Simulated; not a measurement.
# SrO (Fm-3m): Sr_i (8-fold void), q = 0

Aim: the structure, spin and electronic states of Sr_i (8-fold void) in SrO (Fm-3m) with charge 0. The model is a cell of 54 host atoms with 1 Sr put in.

Calculated with an electronic-structure code; plane-wave PAW DFT, r2SCAN; relaxation and single points of a defect supercell.

### Step 1. The starting structure

The cell holds 55 atoms: 28 Sr and 27 O. Cell: a = 10.947 Å, b = 10.947 Å, c = 10.947 Å, α = 60.0°, β = 60.0°, γ = 60.0°. It derives from SrO (space group Fm-3m). Nearest the centre at fractional (0.250, 0.250, 0.917): Sr55 at 0.00 Å, O26 at 2.23 Å, Sr1 at 2.23 Å, Sr11 at 2.23 Å, O20 at 2.23 Å, Sr23 at 2.23 Å, O8 at 2.23 Å, O30 at 2.23 Å.

As a file:

```xyz
55
Lattice="0.0000 7.7404 7.7404 7.7404 0.0000 7.7404 7.7404 7.7404 0.0000" Properties=species:S:1:pos:R:3 pbc="T T T"
Sr    2.5801    2.5801    2.5801
O     0.0000    0.0000    0.0000
Sr    5.1603    5.1603    2.5801
O     2.5801    2.5801    0.0000
Sr    7.7404    7.7404    2.5801
O     5.1603    5.1603    0.0000
Sr    5.1603    2.5801    5.1603
O     2.5801    0.0000    2.5801
Sr    7.7404    5.1603    5.1603
O     5.1603    2.5801    2.5801
Sr   10.3205    7.7404    5.1603
O     7.7404    5.1603    2.5801
Sr    7.7404    2.5801    7.7404
O     5.1603    0.0000    5.1603
Sr   10.3205    5.1603    7.7404
O     7.7404    2.5801    5.1603
Sr   12.9007    7.7404    7.7404
O    10.3205    5.1603    5.1603
Sr    2.5801    5.1603    5.1603
O     0.0000    2.5801    2.5801
Sr    5.1603    7.7404    5.1603
O     2.5801    5.1603    2.5801
Sr    7.7404   10.3205    5.1603
O     5.1603    7.7404    2.5801
Sr    5.1603    5.1603    7.7404
O     2.5801    2.5801    5.1603
Sr    7.7404    7.7404    7.7404
O     5.1603    5.1603    5.1603
Sr   10.3205   10.3205    7.7404
O     7.7404    7.7404    5.1603
Sr    7.7404    5.1603   10.3205
O     5.1603    2.5801    7.7404
Sr   10.3205    7.7404   10.3205
O     7.7404    5.1603    7.7404
Sr   12.9007   10.3205   10.3205
O    10.3205    7.7404    7.7404
Sr    2.5801    7.7404    7.7404
O     0.0000    5.1603    5.1603
Sr    5.1603   10.3205    7.7404
O     2.5801    7.7404    5.1603
Sr    7.7404   12.9007    7.7404
O     5.1603   10.3205    5.1603
Sr    5.1603    7.7404   10.3205
O     2.5801    5.1603    7.7404
Sr    7.7404   10.3205   10.3205
O     5.1603    7.7404    7.7404
Sr   10.3205   12.9007   10.3205
O     7.7404   10.3205    7.7404
Sr    7.7404    7.7404   12.9007
O     5.1603    5.1603   10.3205
Sr   10.3205   10.3205   12.9007
O     7.7404    7.7404   10.3205
Sr   12.9007   12.9007   12.9007
O    10.3205   10.3205   10.3205
Sr    9.0305    9.0305    3.8702
```

The host's dielectric constants go in as inputs: 3.86 for the electrons alone, 21.43 with the ions, computed on the host (DFPT, PBEsol, on the r2SCAN cell), and a cell off the functional's own equilibrium shifts the ionic part.

The cell's shortest repeat is 10.9 Å.

### Step 2. Relaxation, r2SCAN

Each atom starts 0.05 Å or so off its site in a random direction: a symmetric start keeps its symmetry, and would miss off-centre moves and Jahn–Teller distortions. Forces are taken at one point at (¼, ¼, ¼).

File q0.relax/input.yaml:

```yaml
crystal:
  lattice:
    - [0.0, 2.58013597, 2.58013597]
    - [2.58013597, 0.0, 2.58013597]
    - [2.58013597, 2.58013597, 0.0]
  atoms:
    - { symbol: Sr, position: [0.5, 0.5, 0.5] }
    - { symbol: O, position: [0.0, 0.0, 0.0] }
  supercell: [3, 3, 3]
  defects: [{ interstitial: { symbol: Sr, position: [0.25, 0.25, 0.916667] } }]
basis:
  ecutwfc: 500
  xc_grid: 2
hamiltonian:
  xc: r2scan
  pseudopotentials: { kind: paw, paw: { folder: soft_1 } }
kpoints:
  mp_grid: { grid: [1, 1, 1], shift: [0.25, 0.25, 0.25] }
scf:
  occupations: { method: fixed }
  max_iter: 80
output:
  forces: true
  charged_corrections: { epsilon: 3.86, static_epsilon: 21.43 }
relax:
  f_tol: 0.02
  max_steps: 80
  random_displacement: { amplitude: 0.05, seed: 9651 }
checkpoint:
  write: "../q0.relax.run"
  compress: false
  write_wavefunctions: true
  write_every: 100000
```

The run is started by

```sh
$ dft run input.yaml --threads 8 --pin off --max-ram 15073MiB --backend cpu --events-out ev --progress --plain --runs-dir out
```

Numbers of over 12 decimals in the logs are rounded to 6 here.

The program printed:

```text
[... repeated set-up lines and file paths are left out, and long positions are rounded to six places ...]
Engine: dft, aarch64-unknown-linux-gnu
Pseudopotentials: kind: paw
Pseudopotential: Sr, paw, valence charge 10, recommended cutoff 500 eV (meta_gga), soft_1/Sr.paw
Pseudopotential: O, paw, valence charge 6, recommended cutoff 500 eV (meta_gga), soft_1/O.paw
Functional definition: r2SCAN
  parameter k0 = 0.174
  parameter k1 = 0.065
  parameter a1 = 4.9479
  exchange = r2scan_x(k0 = k0, k1 = k1, a1 = a1)
  correlation = r2scan_c
Crystal: 55 atoms, lattice volume = 927.516 Å³
Basis set: ecut = 500 eV, 23505 PW (Γ), exchange–correlation on 160×160×160 points (8 copies of the dense FFT grid, shifted against one another)
Bands: 276, of which v1, the nominal top of the filled ones, is band 221 counted from 1 (220 counted from 0)
Symmetry: 1 space group operations
k-points: 1
Non-local potential: Sr, projectors of the file, l = 0: 3, l = 1: 2, l = 2: 2
Non-local potential: O, projectors of the file, l = 0: 2, l = 1: 2, l = 2: 1
PAW form: soft (Blöchl's): semilocal exchange-correlation on the pseudo side does not see the compensation charge
PAW frozen core: Sr, regenerated for the run's functional (the file was generated under x = pbe(κ = 0.804, μ = 0.219515), c = pbe(β = 0.066725))
PAW frozen core: O, regenerated for the run's functional (the file was generated under x = pbe(κ = 0.804, μ = 0.219515), c = pbe(β = 0.066725))
PAW one-centre angular grid: Sr, 302 points (default); XC on 160 Gauss nodes
PAW one-centre angular grid: O, 302 points (default); XC on 160 Gauss nodes
Initial density: superposition of atomic densities (chi_scale 0.1, normalization cell, long waves kept (reshape's long-wave potential 0.28 eV rms))
Initial wavefunctions: pseudopotential atomic-orbital guess
Functional: x = r2scan, c = r2scan; τ floored in thin density (d = 2e-4 eV/Å³)
SCF iter   1: F=—  HF=-114984.731500 eV  |F-HF|=—  |Δ(HF+E_count)|=         —  Δρ=9.44e-2  dr2=1.47e2  dr2_τ=5.14e0  ethr=3.10e-3  ⟨swp⟩=10.0  Hψ=1624  notcnv=0  defer=51
preconditioner: auto → Resta (q_TF=auto, 2.411 Å⁻¹)  ε∞=3.3  [insulator: Δε(μ)=0.037 eV  Ē_g=15.706 eV  n_scr=228 (ndim 8)  ℏωp=23.8 eV  f_vac=0.000  ε∞_Penn≈3.3]
SCF iter   2: F=—  HF=-114971.405767 eV  |F-HF|=—  |Δ(HF+E_count)|=    1.33e1  Δρ=4.42e-2  dr2=2.14e1  dr2_τ=5.05e0  ethr=3.10e-3  ⟨swp⟩=8.0  Hψ=955  notcnv=0  defer=55
SCF iter   3: F=—  HF=-114969.272882 eV  |F-HF|=—  |Δ(HF+E_count)|=    2.13e0  Δρ=1.75e-2  dr2=3.48e0  dr2_τ=1.66e-1  ethr=3.10e-3  ⟨swp⟩=4.0  Hψ=495  notcnv=0  defer=53
SCF iter   4: F=—  HF=-114970.283716 eV  |F-HF|=—  |Δ(HF+E_count)|=    1.01e0  Δρ=1.01e-2  dr2=1.37e0  dr2_τ=1.03e-1  ethr=7.87e-4  ⟨swp⟩=6.0  Hψ=630  notcnv=0  defer=52
SCF iter   5: F=—  HF=-114970.304373 eV  |F-HF|=—  |Δ(HF+E_count)|=   2.07e-2  Δρ=5.88e-3  dr2=3.84e-1  dr2_τ=3.32e-2  ethr=3.10e-4  ⟨swp⟩=5.0  Hψ=457  notcnv=0  defer=53
SCF iter   6: F=—  HF=-114970.273157 eV  |F-HF|=—  |Δ(HF+E_count)|=   3.12e-2  Δρ=3.31e-3  dr2=1.16e-1  dr2_τ=3.85e-3  ethr=8.69e-5  ⟨swp⟩=4.0  Hψ=302  notcnv=0  defer=53
SCF iter   7: F=—  HF=-114970.275897 eV  |F-HF|=—  |Δ(HF+E_count)|=   2.74e-3  Δρ=5.91e-3  dr2=3.93e-1  dr2_τ=1.30e-2  ethr=2.63e-5  ⟨swp⟩=4.0  Hψ=456  notcnv=0  defer=53  recentre
SCF iter   8: F=—  HF=-114970.272980 eV  |F-HF|=—  |Δ(HF+E_count)|=   2.92e-3  Δρ=4.52e-3  dr2=2.30e-1  dr2_τ=6.22e-3  ethr=2.63e-5  ⟨swp⟩=4.0  Hψ=235  notcnv=0  defer=53
SCF iter   9: F=—  HF=-114970.266809 eV  |F-HF|=—  |Δ(HF+E_count)|=   6.17e-3  Δρ=1.65e-3  dr2=3.15e-2  dr2_τ=1.51e-3  ethr=2.63e-5  ⟨swp⟩=2.0  Hψ=231  notcnv=0  defer=53
SCF iter  10: F=—  HF=-114970.267209 eV  |F-HF|=—  |Δ(HF+E_count)|=   4.00e-4  Δρ=1.20e-3  dr2=1.67e-2  dr2_τ=1.58e-4  ethr=7.13e-6  ⟨swp⟩=2.0  Hψ=232  notcnv=0  defer=53
SCF iter  11: F=—  HF=-114970.266781 eV  |F-HF|=—  |Δ(HF+E_count)|=   4.28e-4  Δρ=5.11e-4  dr2=3.07e-3  dr2_τ=5.89e-5  ethr=3.78e-6  ⟨swp⟩=3.0  Hψ=232  notcnv=0  defer=53
SCF iter  12: F=—  HF=-114970.268509 eV  |F-HF|=—  |Δ(HF+E_count)|=   1.73e-3  Δρ=3.21e-4  dr2=1.12e-3  dr2_τ=4.23e-5  ethr=6.94e-7  ⟨swp⟩=2.0  Hψ=277  notcnv=0  defer=53
SCF iter  13: F=—  HF=-114970.268553 eV  |F-HF|=—  |Δ(HF+E_count)|=   4.40e-5  Δρ=5.92e-4  dr2=4.01e-3  dr2_τ=7.71e-5  ethr=2.54e-7  ⟨swp⟩=2.0  Hψ=311  notcnv=0  defer=53  recentre
SCF iter  14: F=—  HF=-114970.268489 eV  |F-HF|=—  |Δ(HF+E_count)|=   6.38e-5  Δρ=5.18e-5  dr2=2.59e-5  dr2_τ=1.98e-6  ethr=2.54e-7  ⟨swp⟩=2.0  Hψ=243  notcnv=0  defer=53
SCF iter  15: F=—  HF=-114970.268491 eV  |F-HF|=—  |Δ(HF+E_count)|=   1.67e-6  Δρ=9.06e-5  dr2=8.97e-5  dr2_τ=2.48e-6  ethr=2.26e-9  ⟨swp⟩=7.0  Hψ=993  notcnv=0
SCF iter  16: F=—  HF=-114970.268489 eV  |F-HF|=—  |Δ(HF+E_count)|=   1.37e-6  Δρ=4.78e-5  dr2=2.67e-5  dr2_τ=8.19e-7  ethr=5.86e-9  ⟨swp⟩=2.0  Hψ=231  notcnv=0  defer=53
SCF iter  17: F=—  HF=-114970.268489 eV  |F-HF|=—  |Δ(HF+E_count)|=   1.89e-7  Δρ=3.40e-5  dr2=1.33e-5  dr2_τ=2.80e-7  ethr=2.26e-9  ⟨swp⟩=5.0  Hψ=914  notcnv=0
SCF iter  18: F=-114970.268488 eV  HF=-114970.268489 eV  |F-HF|=6.14e-7  |Δ(HF+E_count)|=   9.96e-8  Δρ=1.28e-5  dr2=1.85e-6  dr2_τ=2.57e-8  ethr=2.26e-9  ⟨swp⟩=3.0  Hψ=695  notcnv=0
SCF 1 converged in 18 iterations: F = -114970.268488 eV  dr2 = 1.85e-6
  greatest PAW one-centre occupation: 0.990 electrons in one spin orbital (limit 2), on the Sr atom at site 54 (counted from 0), in its partial waves of l = 0
relax step   1: F+E_penalty+E_count = -114970.26848832 eV  Δ(F+E_penalty+E_count) = +0.000e0 eV  max|allowed force component| = 7.228e0 eV/Å  Δτ_max = 0.0000 Å  (18 SCF iters, dr2 threshold 1.00e-5 eV, accepted)
[... the SCF cycles and remarks between the steps are left out from here to the last step ...]
relax step   2: F+E_penalty+E_count = -114975.63811105 eV  Δ(F+E_penalty+E_count) = -5.370e0 eV  max|allowed force component| = 2.937e0 eV/Å  Δτ_max = 0.1949 Å  (7 SCF iters, dr2 threshold 1.00e-4 eV, accepted)
relax step   3: F+E_penalty+E_count = -114977.96710535 eV  Δ(F+E_penalty+E_count) = -2.329e0 eV  max|allowed force component| = 9.103e-1 eV/Å  Δτ_max = 0.1949 Å  (6 SCF iters, dr2 threshold 1.00e-4 eV, accepted)
relax step   4: F+E_penalty+E_count = -114978.22282576 eV  Δ(F+E_penalty+E_count) = -2.557e-1 eV  max|allowed force component| = 3.684e-1 eV/Å  Δτ_max = 0.2000 Å  (7 SCF iters, dr2 threshold 7.96e-5 eV, accepted)
relax step   5: F+E_penalty+E_count = -114978.28076183 eV  Δ(F+E_penalty+E_count) = -5.794e-2 eV  max|allowed force component| = 2.832e-1 eV/Å  Δτ_max = 0.2000 Å  (7 SCF iters, dr2 threshold 1.30e-5 eV, accepted)
relax step   6: F+E_penalty+E_count = -114978.28976682 eV  Δ(F+E_penalty+E_count) = -9.005e-3 eV  max|allowed force component| = 3.556e-1 eV/Å  Δτ_max = 0.2000 Å  (7 SCF iters, dr2 threshold 1.31e-5 eV, accepted)
relax step   7: F+E_penalty+E_count = -114978.25719857 eV  Δ(F+E_penalty+E_count) = +3.257e-2 eV  max|allowed force component| = 3.958e-1 eV/Å  Δτ_max = 0.2000 Å  (6 SCF iters, dr2 threshold 7.47e-5 eV, rejected (line search))
relax step   8: F+E_penalty+E_count = -114978.34031078 eV  Δ(F+E_penalty+E_count) = -5.054e-2 eV  max|allowed force component| = 4.857e-2 eV/Å  Δτ_max = 0.1000 Å  (9 SCF iters, accepted)
SCF iter   1: F=—  HF=-114978.337986 eV  |F-HF|=—  |Δ(HF+E_count)|=         —  Δρ=5.49e-4  dr2=2.72e-3  dr2_τ=2.50e-2  ethr=6.68e-6  ⟨swp⟩=6.0  Hψ=622  notcnv=0  defer=53
SCF iter   2: F=—  HF=-114978.340264 eV  |F-HF|=—  |Δ(HF+E_count)|=   2.28e-3  Δρ=2.36e-4  dr2=3.68e-4  dr2_τ=4.35e-5  ethr=6.15e-7  ⟨swp⟩=2.0  Hψ=518  notcnv=0  defer=53
SCF iter   3: F=—  HF=-114978.340288 eV  |F-HF|=—  |Δ(HF+E_count)|=   2.43e-5  Δρ=1.06e-4  dr2=8.54e-5  dr2_τ=1.18e-5  ethr=8.33e-8  ⟨swp⟩=2.0  Hψ=423  notcnv=0  defer=53
SCF iter   4: F=—  HF=-114978.342039 eV  |F-HF|=—  |Δ(HF+E_count)|=   1.75e-3  Δρ=3.64e-5  dr2=1.01e-5  dr2_τ=1.28e-6  ethr=1.93e-8  ⟨swp⟩=2.0  Hψ=423  notcnv=0  defer=53
SCF iter   5: F=—  HF=-114978.342042 eV  |F-HF|=—  |Δ(HF+E_count)|=   3.48e-6  Δρ=9.57e-6  dr2=7.96e-7  dr2_τ=9.30e-8  ethr=2.28e-9  ⟨swp⟩=2.0  Hψ=450  notcnv=0  defer=53
SCF iter   6: F=—  HF=-114978.342043 eV  |F-HF|=—  |Δ(HF+E_count)|=   4.19e-7  Δρ=4.47e-6  dr2=1.53e-7  dr2_τ=1.61e-8  ethr=1.80e-10  ⟨swp⟩=2.0  Hψ=451  notcnv=0  defer=53
SCF iter   7: F=-114978.342043 eV  HF=-114978.342043 eV  |F-HF|=2.00e-8  |Δ(HF+E_count)|=   1.83e-8  Δρ=2.32e-6  dr2=4.71e-8  dr2_τ=4.72e-9  ethr=2.26e-11  ⟨swp⟩=5.0  Hψ=896  notcnv=0
SCF 9 converged in 7 iterations: F = -114978.342043 eV  dr2 = 4.71e-8
relax step   9: F+E_penalty+E_count = -114978.34204258 eV  Δ(F+E_penalty+E_count) = -1.732e-3 eV  max|allowed force component| = 1.810e-2 eV/Å  Δτ_max = 0.0119 Å  (7 SCF iters, accepted)
NSCF: frozen V_eff on 1 k-points
the band table was solved once a step of the walk had ended and its energy, with any forces and stress, was formed, with the checks that follow a solve (1420 applications of the Hamiltonian). They found nothing against the state; [...]
iter 1 solved again at ethr=1.07e-11 eV; its pass at ethr=3.10e-3 eV (dr2=4.72e-8 eV) is discarded
SCF iter   1: F=—  HF=-114978.342043 eV  |F-HF|=—  |Δ(HF+E_count)|=         —  Δρ=2.31e-6  dr2=4.70e-8  dr2_τ=4.71e-9  ethr=1.07e-11  ⟨swp⟩=1.0  Hψ=768  notcnv=0
SCF iter   2: F=-114978.342043 eV  HF=-114978.342043 eV  |F-HF|=1.80e-9  |Δ(HF+E_count)|=  6.84e-10  Δρ=9.55e-7  dr2=8.61e-9  dr2_τ=1.38e-9  ethr=1.06e-11  ⟨swp⟩=4.0  Hψ=776  notcnv=0
SCF 10 converged in 2 iterations: F = -114978.342043 eV  dr2 = 8.61e-9
NSCF: frozen V_eff on 1 k-points
the band table was solved once a step of the walk had ended and its energy, with any forces and stress, was formed, with the checks that follow a solve (977 applications of the Hamiltonian). They found nothing against the state; [...]
SCF converged after 2 iterations
Free energy (F): -114978.342043 eV
Harris-Foulkes:  -114978.342043 eV  (|F-HF|=1.80e-9)
Internal energy: -114978.342043 eV  (E = F + TS)
E sigma→0 (E₀):  -114978.342043 eV
Fermi energy:    11.796231 eV
--- Per-component energies (eV) ---
  E_band       = -1849.126126
  E_kinetic    = 11225.961469
  E_local      = -24367.581793  (includes V_loc(G=0)·N_el)
  E_nonlocal   = 7902.226234
  E_hartree    = 6504.251003
  E_xc         = -6604.388062
  E_vxc        = -7632.180685  (∫ρ·V_xc dr)
  E_paw        = -80372.873752  (= ΣΔE_a)
  E_vpaw       = -2421.255465  (= ΣTr[D̂ρ^β])
  E_aug_tail   = 0.007335  (compensation charges beyond the density's cutoff)
  E_vtau       = 435.194583  (kinetic-family band-sum trace: ∫τ·v_τ [+ j·A + Jᵃ·Aᵃ] dr)
  E_ewald      = -29260.993052
  E_core_change = -4.951424  (= ΣΔE_core)
  E_smearing   = -0.000000  (= −TS)
  E_closure    = 0.000000  (closes the sum)
  Σ components = -114978.342043   (vs F -114978.342043, Δ=0.00e0)
--- Forces (eV/Å), atoms counted from 1 ---
  atom   1  Sr    -0.00083035     0.00879378     0.00354192
  atom   2  O     -0.00640851     0.00228772     0.00181133
  [... 2 atoms left out ...]
  atom   5  Sr     0.00345869     0.00201216     0.00401565
  [... 2 atoms left out ...]
  atom   8  O     -0.00413165    -0.00040984     0.00479978
  [... 1 atom left out ...]
  atom  10  O     -0.00232606    -0.00621969     0.00067799
  atom  11  Sr     0.00717643    -0.00113468     0.00600476
  [... 8 atoms left out ...]
  atom  20  O     -0.00793808     0.00418451    -0.01129030
  [... 2 atoms left out ...]
  atom  23  Sr     0.00446462     0.00849126     0.00304966
  [... 2 atoms left out ...]
  atom  26  O     -0.00136238    -0.00199407     0.00189383
  [... 3 atoms left out ...]
  atom  30  O      0.00640133    -0.00148207    -0.00017901
  [... 24 atoms left out ...]
  atom  55  Sr    -0.00298371     0.00526638     0.00009566
  max |Σ_I F_I| component: 6.66e-3 eV/Å
--- Band table (eV) ---
  k-point 0: bands = ["-26.3185", "-25.8825", "-25.8564", "-25.8429", [... 268 left out ...] "15.9721", "15.9836", "16.0491", "16.0782"]
--- Relaxed structure (9 steps of the walk, 8 accepted, 0 SCFs on fresh bases) ---
  F+E_penalty+E_count = -114978.34204258 eV   max|allowed force component| = 1.810e-2 eV/Å
  atoms:
    - { symbol: Sr, position: [0.145207, 0.152517, 0.215763] }
    - { symbol: O, position: [-0.005084, -0.002757, 0.001458] }
    [... 2 atoms left out ...]
    - { symbol: Sr, position: [0.153988, 0.141526, 0.820393] }
    [... 2 atoms left out ...]
    - { symbol: O, position: [-0.010544, 0.328375, 0.020563] }
    [... 1 atom left out ...]
    - { symbol: O, position: [-0.001030, 0.333970, 0.339356] }
    - { symbol: Sr, position: [0.153901, 0.551411, 0.820559] }
    [... 8 atoms left out ...]
    - { symbol: O, position: [0.327905, -0.007648, -0.005897] }
    [... 2 atoms left out ...]
    - { symbol: Sr, position: [0.549149, 0.152372, 0.811799] }
    [... 2 atoms left out ...]
    - { symbol: O, position: [0.327611, 0.353407, -0.005550] }
    [... 3 atoms left out ...]
    - { symbol: O, position: [0.353996, 0.328107, 0.656034] }
    [... 24 atoms left out ...]
    - { symbol: Sr, position: [0.247927, 0.252269, 0.914542] }
```

The job ended after 4.6 min (8 threads of Arm Neoverse N1, shared host; peak memory 2.3 GiB).

The steps of the relaxation:

```csv
step,energy less that of the first step (eV),largest force component (eV/Å)
1,0.0000,7.2280
2,-5.3696,2.9366
3,-7.6986,0.9103
4,-7.9543,0.3684
5,-8.0123,0.2832
6,-8.0213,0.3556
7,-7.9887,0.3958
8,-8.0718,0.0486
9,-8.0736,0.0181
```

Relaxation step 7 was tried and not accepted.

The atoms that moved most (Å, from the sites as typed, ahead of the random displacement, the mean shift of all atoms taken out):

```csv
atom,dx,dy,dz,length
Sr11,0.299,-0.201,0.298,0.468
Sr5,-0.295,-0.202,-0.294,0.463
Sr1,0.270,0.210,-0.277,0.440
Sr23,-0.277,0.210,0.269,0.440
O8,0.121,0.074,-0.121,0.186
O30,-0.123,0.074,0.118,0.186
O26,0.112,-0.091,0.110,0.182
O20,-0.105,-0.091,-0.102,0.173
```

The largest force component ends at 0.0181 eV/Å, within the tolerance of 0.02 eV/Å. The energy fell by 8.07 eV, counted from the randomly displaced start.

Neighbours of Sr55 at the end:

```csv
atom,distance (Å)
O8,2.318
O30,2.318
O20,2.327
O26,2.334
Sr5,2.673
Sr11,2.676
Sr1,2.692
Sr23,2.692
```

(Part 1 of 2 ends here.)

[Logs are printed without paths, hosts, clocks, repeated set-up lines and the standing remarks that a program may print on its own settings, such as how far it seeks lower states.]

[Hosts, paths, dates, database ids (printed as entryN), source tags and the programs' standing remarks are cut or masked in the printed files.]

[A defect's name tells the site on which it was built; relaxed atoms can leave that site.]

[For some hosts the program warned that the k-mesh of the response run may be too coarse for force constants and the static dielectric constant; such warnings are not shown here.]
